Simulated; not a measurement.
## Where P_C puts its levels in the gap of Rb2PtC2 (P-3m1)

Charge states of P_C in Rb2PtC2 (P-3m1), set against the band edges. Model: a cell of 40 host atoms with 1 C taken out and 1 P put in.

Main program and level: unnamed code; place-levels on PBEsol runs: charge-transition levels and formation energies with image-charge correction and potential alignment at the atomic sites.

**1. Set-up**

The cell holds 40 atoms: 16 Rb, 8 Pt, 15 C and 1 P. Cell: a = 10.682 Å, b = 10.682 Å, c = 10.394 Å, α = 90.0°, β = 90.0°, γ = 120.0°. It derives from Rb2PtC2 (space group P-3m1). Nearest the centre at fractional (0.500, 0.500, 0.689): P40 at 0.00 Å, C39 at 1.27 Å, Pt38 at 1.96 Å, Rb26 at 3.13 Å, Rb36 at 3.13 Å, Rb6 at 3.13 Å, Pt33 at 3.24 Å, Rb17 at 3.57 Å.

As a file:

```xyz
40
Lattice="10.6823 0.0000 0.0000 -5.3412 9.2512 0.0000 0.0000 0.0000 10.3936" Properties=species:S:1:pos:R:3 pbc="T T T"
Rb    0.0000    3.0837    1.4291
Rb    2.6706    1.5419    3.7677
Pt    0.0000    0.0000    0.0000
C     0.0000    0.0000    3.2353
C     0.0000    0.0000    1.9615
Rb    0.0000    3.0837    6.6259
Rb    2.6706    1.5419    8.9645
Pt    0.0000    0.0000    5.1968
C     0.0000    0.0000    8.4321
C     0.0000    0.0000    7.1583
Rb   -2.6706    7.7093    1.4291
Rb    0.0000    6.1674    3.7677
Pt   -2.6706    4.6256    0.0000
C    -2.6706    4.6256    3.2353
C    -2.6706    4.6256    1.9615
Rb   -2.6706    7.7093    6.6259
Rb    0.0000    6.1674    8.9645
Pt   -2.6706    4.6256    5.1968
C    -2.6706    4.6256    8.4321
C    -2.6706    4.6256    7.1583
Rb    5.3412    3.0837    1.4291
Rb    8.0117    1.5419    3.7677
Pt    5.3412    0.0000    0.0000
C     5.3412    0.0000    3.2353
C     5.3412    0.0000    1.9615
Rb    5.3412    3.0837    6.6259
Rb    8.0117    1.5419    8.9645
Pt    5.3412    0.0000    5.1968
C     5.3412    0.0000    8.4321
C     5.3412    0.0000    7.1583
Rb    2.6706    7.7093    1.4291
Rb    5.3412    6.1674    3.7677
Pt    2.6706    4.6256    0.0000
C     2.6706    4.6256    3.2353
C     2.6706    4.6256    1.9615
Rb    2.6706    7.7093    6.6259
Rb    5.3412    6.1674    8.9645
Pt    2.6706    4.6256    5.1968
C     2.6706    4.6256    8.4321
P     2.6706    4.6256    7.1583
```

The host's dielectric constants go in as inputs: (3.53, 3.53, 15.04) for the electrons alone, (6.22, 6.22, 25.74) with the ions, computed on the host (DFPT, PBEsol).

The cell's shortest repeat is 10.4 Å.

**2. The runs of each charge state**

Levels follow from differences of total energies between charge states, each relaxed by itself.

The atoms start from small random displacements, which break the site symmetry. Forces are taken at one point at (¼, ¼, ¼). The cell holds 1 electron more than the neutral one, with a uniform background that keeps it neutral on the whole.

One of the inputs; charge, spin and start change from state to state.

File qm1.relax/input.yaml:

```yaml
crystal:
  lattice:
    - [5.34116339, 3.0e-08, 0.0]
    - [-2.67058172, 4.62558317, 0.0]
    - [0.0, 0.0, 5.19680481]
  atoms:
    - { symbol: Rb, position: [0.33333333, 0.66666667, 0.27499644] }
    - { symbol: Rb, position: [0.66666667, 0.33333333, 0.72500356] }
    - { symbol: Pt, position: [0.0, 0.0, 0.0] }
    - { symbol: C, position: [0.0, 0.0, 0.62256141] }
    - { symbol: C, position: [0.0, 0.0, 0.37743859] }
  supercell: [2, 2, 2]
  defects: [{ substitution: { at: 39, symbol: P } }]
total_charge: -1
basis:
  ecutwfc: 420
  xc_grid: 2
hamiltonian:
  xc: pbesol
kpoints:
  mp_grid: { grid: [1, 1, 1], shift: [0.25, 0.25, 0.25] }
scf:
  occupations: { method: fixed }
  max_iter: 100
output:
  forces: true
  charged_corrections: { epsilon: [3.53, 3.53, 15.04], static_epsilon: [6.22, 6.22, 25.74] }
relax:
  f_tol: 0.02
  max_steps: 80
  random_displacement: { seed: 1795 }
checkpoint:
  write: "../qm1.relax.run"
  compress: false
  write_wavefunctions: true
  write_every: 100000
```

Run with:

```console
$ dft run input.yaml --threads 2 --pin off --max-ram 3768MiB --backend cpu --events-out ev --progress --plain --runs-dir out
```

The run of this state that the levels use, under PBEsol:

File qm1.point/input.yaml:

```yaml
crystal:
  checkpoint: "../qm1.relax.run"
  host: checkpoint
total_charge: -1
basis:
  ecutwfc: 420
  xc_grid: 2
hamiltonian:
  xc: pbesol
kpoints:
  mp_grid: { grid: [1, 1, 1], shift: [0.25, 0.25, 0.25] }
scf:
  occupations: { method: fixed }
  max_iter: 100
output:
  forces: true
  eigenvalues: true
  charged_corrections:
    epsilon: [3.53, 3.53, 15.04]
    static_epsilon: [6.22, 6.22, 25.74]
    defect_position: [0.5, 0.5, 0.688972]
  eigenstates: { localisation: true }
  populations: true
  band_densities: [{ bands: [v1, v1] }, { bands: [c1, c1] }]
  write_density: true
  write_potential: true
  volumetric_format: npy
  elf: true
checkpoint:
  read: "../qm1.relax.run"
  write: "../qm1.point.run"
  compress: false
  write_wavefunctions: false
  write_every: 100000
```

Relaxations under PBEsol at one point at (¼, ¼, ¼); times on 2 threads of Arm Neoverse V1, shared host:

```csv
charge,moment (μB),occupations,outcome,steps,largest displacement against the far atoms (Å),time
−1,0,fixed,converged,14,0.72,4.9 min
0,1,fixed,converged,12,0.81,8.7 min
+1,0,fixed,converged,12,0.48,3.6 min
```

Single points under PBEsol at one point at (¼, ¼, ¼); times on 2 threads of Arm Neoverse V1, shared host:

```csv
charge,moment (μB),occupations,outcome,time
−1,0,fixed,converged,21 s
0,1,fixed,converged,46 s
+1,0,fixed,converged,21 s
```

Distances (Å) from P40 to the nearest atoms after relaxation with PBEsol:

```csv
charge,moment (μB),1.,2.,3.,4.,5.,6.
−1,0,C 1.68,Pt 2.20,Rb 3.09,Rb 3.18,Rb 3.24,Pt 3.45
0,1,C 1.65,Pt 2.19,Rb 3.12,Rb 3.17,Rb 3.23,Pt 3.45
+1,0,C 1.60,Pt 2.13,Rb 3.23,Rb 3.40,Pt 3.40,Rb 3.42
```

**3. Levels against the band edges, PBEsol**

A charged cell interacts with its images and the background, and its potential has another zero than the host's. place-levels removes the first by a point-charge model, screened by the static dielectric constant since the ions have relaxed around the charge, and the second by comparing potentials at atoms far from the defect.

The host is a run of the defect-free crystal in the same cutoffs, grids and k-points, so that basis and sampling errors cancel in part in the differences. The host is run in a cell of 5 atoms on a matching mesh. Its band edges are searched through the zone by a band path, so the gap is smaller than, or equal to, that on the mesh. Chemical potentials are energies per atom of C (diamond) and P (black phosphorus), run with the same functional and cutoff. Carbon is taken as diamond, which semilocal functionals can put about 0.1 eV an atom over graphite.

File levels.point.yaml:

```yaml
host:
  run: host.point.run
states: [qm1.point.run, q0_M1.point.run, qp1.point.run]
geometry_from:
  qm1.point.run: qm1.relax.run
  q0_M1.point.run: q0_M1.relax.run
  qp1.point.run: qp1.relax.run
  host.point.run: host.relax.run
chemical_potentials:
  C:
    energy: -246.667945
    dataset: <sha256 of the dataset>
  P:
    energy: -740.035931
    dataset: <sha256 of the dataset>
```

Run with:

```console
$ dft place-levels levels.point.yaml -- --threads 2 --pin off --max-ram 3768MiB
```

Numbers of over 12 decimals in the logs are rounded to 6 here.

Log:

```text
[... repeated set-up lines and file paths are left out, and long positions are rounded to six places ...]
(+1/0) 0.645 eV above the valence edge, 0.421 eV under the conduction edge
(0/-1) 1.066 eV above the valence edge (+1.428 eV without the band-filling correction), 0.000 eV under the conduction edge
formation energy of charge +1: +0.360 eV with the Fermi level at the valence edge
formation energy of charge 0: +1.005 eV with the Fermi level at the valence edge
formation energy of charge -1: +2.071 eV with the Fermi level at the valence edge
  edges by pbesol, gap 1.066 eV; the host is sampled to repeats of 14.90 Å
  the defect's cells are sampled to repeats of 14.90 Å, like sampling
  charge +1: -154989.3893 eV with its correction of +0.284 eV, at epsilon [6.22, 6.22, 25.74], aligned at sites: +0.1126 eV, mean over 26 atomic sites at or beyond 5.20 Å from the host's site at [0.5000, 0.5000, 0.6885] by the defect at [0.5000, 0.5000, [...]
  charge 0: -0.010 eV for its dipole among its images, +0.000 omitted
  charge -1: -154974.9366 eV with its correction of +0.085 eV, at epsilon [6.22, 6.22, 25.74], aligned at sites: +0.0783 eV, mean over 26 atomic sites at or beyond 5.20 Å from the host's site at [0.5000, 0.5000, 0.6885] by the defect at [0.5000, 0.5000, [...]
  of states[2] (qp1.point.run): how wide its charge is, is not read beside other atoms or cores, and a band state would take no correction. [...]
  of states[0] (qm1.point.run): how wide its charge is, is not read beside other atoms or cores, and a band state would take no correction. [...]
```

Elapsed: 0.18 s, on 2 threads of Arm Neoverse V1, shared host.

Levels between the charges placed, in eV above the valence top:

```csv
,gap (eV),(+1/0),(0/−1)
PBEsol,1.07,0.65,1.07
```

Corrections by state:

```csv
charge,moment (μB),image terms and alignment (eV),band filling (eV),ε used,"over the lowest of its charge, as the program ranks them, band filling apart (eV)"
+1,0.0,0.284,-,"principal values (6.22, 6.22, 25.74)",0.000
0,1.0,-0.010,-,-,0.000
−1,0.0,0.085,-0.362,"principal values (6.22, 6.22, 25.74)",0.000
```

From the program's caveats on the states, each cut to its opening words:

- charge +1, −1: how wide its charge is, is not read beside other atoms or cores, and a band state would take no correction
- charge +1: the far atoms show a dipole or second moment of the defect's charge, for which the correction takes or leaves out 0.056 eV: further moments aren't read, and [...]
- charge −1: a band-filling correction moves a carrier to the host's band edge, which changes its energy by -0.362 eV
- charge −1: its alignment with the host at atomic sites is doubtful: the mean over the far sites moves by +0.0524 eV from their farther parts to their nearer, more than [...]
- charge −1: the far atoms show a dipole or second moment of the defect's charge, for which the correction takes or leaves out 0.053 eV: further moments aren't read, and [...]
- charge −1: its displacements don't fall off away from the defect: farther atoms stand 0.098 Å off the host's places

Chemical potentials of the elements' reference phases, run alike. Formation energy by charge state (elemental references; gap 1.07 eV):

```csv
charge,at valence top (eV),at conduction bottom (eV),correction included (eV)
+1,0.36,1.43,0.28
0,1.01,1.01,-0.01
−1,2.07,1.01,-0.28
```

Fermi level (eV), lowest formation energy (eV) and a bar from the least value:
```
     0.00       0.36 
     0.10       0.46 #####
     0.19       0.55 #########
     0.29       0.65 ##############
     0.39       0.75 ##################
     0.48       0.84 #######################
     0.58       0.94 ###########################
     0.68       1.01 ##############################
     0.78       1.01 ##############################
     0.87       1.01 ##############################
     0.97       1.01 ##############################
     1.07       1.01 ##############################
```

The lowest state changes at 0.65 eV (+1/0) and 1.07 eV (0/−1) above the valence top.

**4. What a wrong or other choice does**

A choice is tested by changing it alone.

levels.try0.yaml is levels.point.yaml with these lines changed:

```diff
+epsilon: 500.0
+static_epsilon: 500.0
```

Run with:

```console
$ dft place-levels levels.try0.yaml -- --threads 2 --pin off --max-ram 3768MiB
```

Log:

```text
(+1/0) 0.743 eV above the valence edge, 0.323 eV under the conduction edge
[...]
formation energy of charge +1: +0.272 eV with the Fermi level at the valence edge
formation energy of charge 0: +1.015 eV with the Fermi level at the valence edge
formation energy of charge -1: +2.081 eV with the Fermi level at the valence edge
  edges by pbesol, gap 1.066 eV; the host is sampled to repeats of 14.90 Å
[... the lines on each state left out ...]
```

It took 0.17 s on 2 threads of Arm Neoverse V1, shared host.

The change: a very large dielectric constant, which removes the point-charge term and changes the alignment.

Levels in eV above the valence top; the changed ones are not the defect's:

```csv
,gap (eV),(+1/0),(0/−1)
changed,1.07,0.74,1.07
as set up,1.07,0.65,1.07
```

The largest shift is 0.10 eV, band-filling terms included.

**5. Results**

```yaml
gap_of_the_host: 1.07 eV (PBEsol)
level_plus_1_over_0: 0.65 eV above the valence top
level_0_minus_1: 1.07 eV above the valence top, at the conduction bottom (1.43 eV above the valence top without the band-filling term)
lowest_of_the_charges_placed_just_above_the_valence_top_0p02_ev: +1
lowest_of_the_charges_placed_just_below_the_conduction_bottom_0p02_ev: 0
lowest_formation_energy_at_mid_gap_of_the_charges_run_elemental_references: 0.89 eV
```

Of the charges placed (−1, 0 and +1), the lowest changes at 0.65 eV (+1/0) above the valence top, in a gap of 1.07 eV. Charges above +1 were not placed, so these runs say nothing of levels that involve them. States placed: +1 at 0 μB; 0 at 1 μB; −1 at 0 μB. Other spin states or structures, where not listed, weren't placed. The program finds carriers beyond a band edge of the host and adds a band-filling term at charge −1 (-0.36 eV); steps to such a charge show no bound level, and a defect level inside a band would be read the same way. P is taken at its element; compounds, which aren't counted here, bound the chemical potentials and would shift these formation energies. Charge −1 ran without spin polarisation alone, with filled and empty levels under 1 eV apart; a triplet, if lower, would move its levels. The program doubts the alignment of potentials for at least one state, a sign that the cell is small. What this leaves open: one k-point off the zone centre stands for the whole zone; PBEsol makes the gap too small and tends to spread out bound carriers; spin–orbit coupling, which can matter with heavy atoms, is left out.

[Logs are printed without paths, hosts, clocks, repeated set-up lines and the standing remarks that a program may print on its own settings, such as how far it seeks lower states.]

[Hosts, paths, dates, database ids (printed as entryN), source tags and the programs' standing remarks are cut or masked in the printed files.]

[Where a table of states has a column of steps, it counts the stored structures, which are thinned; the runs took as many ionic steps or more.]

[A defect's name tells the site on which it was built; relaxed atoms can leave that site.]

[For some hosts the program warned that the k-mesh of the response run may be too coarse for force constants and the static dielectric constant; such warnings are not shown here.]
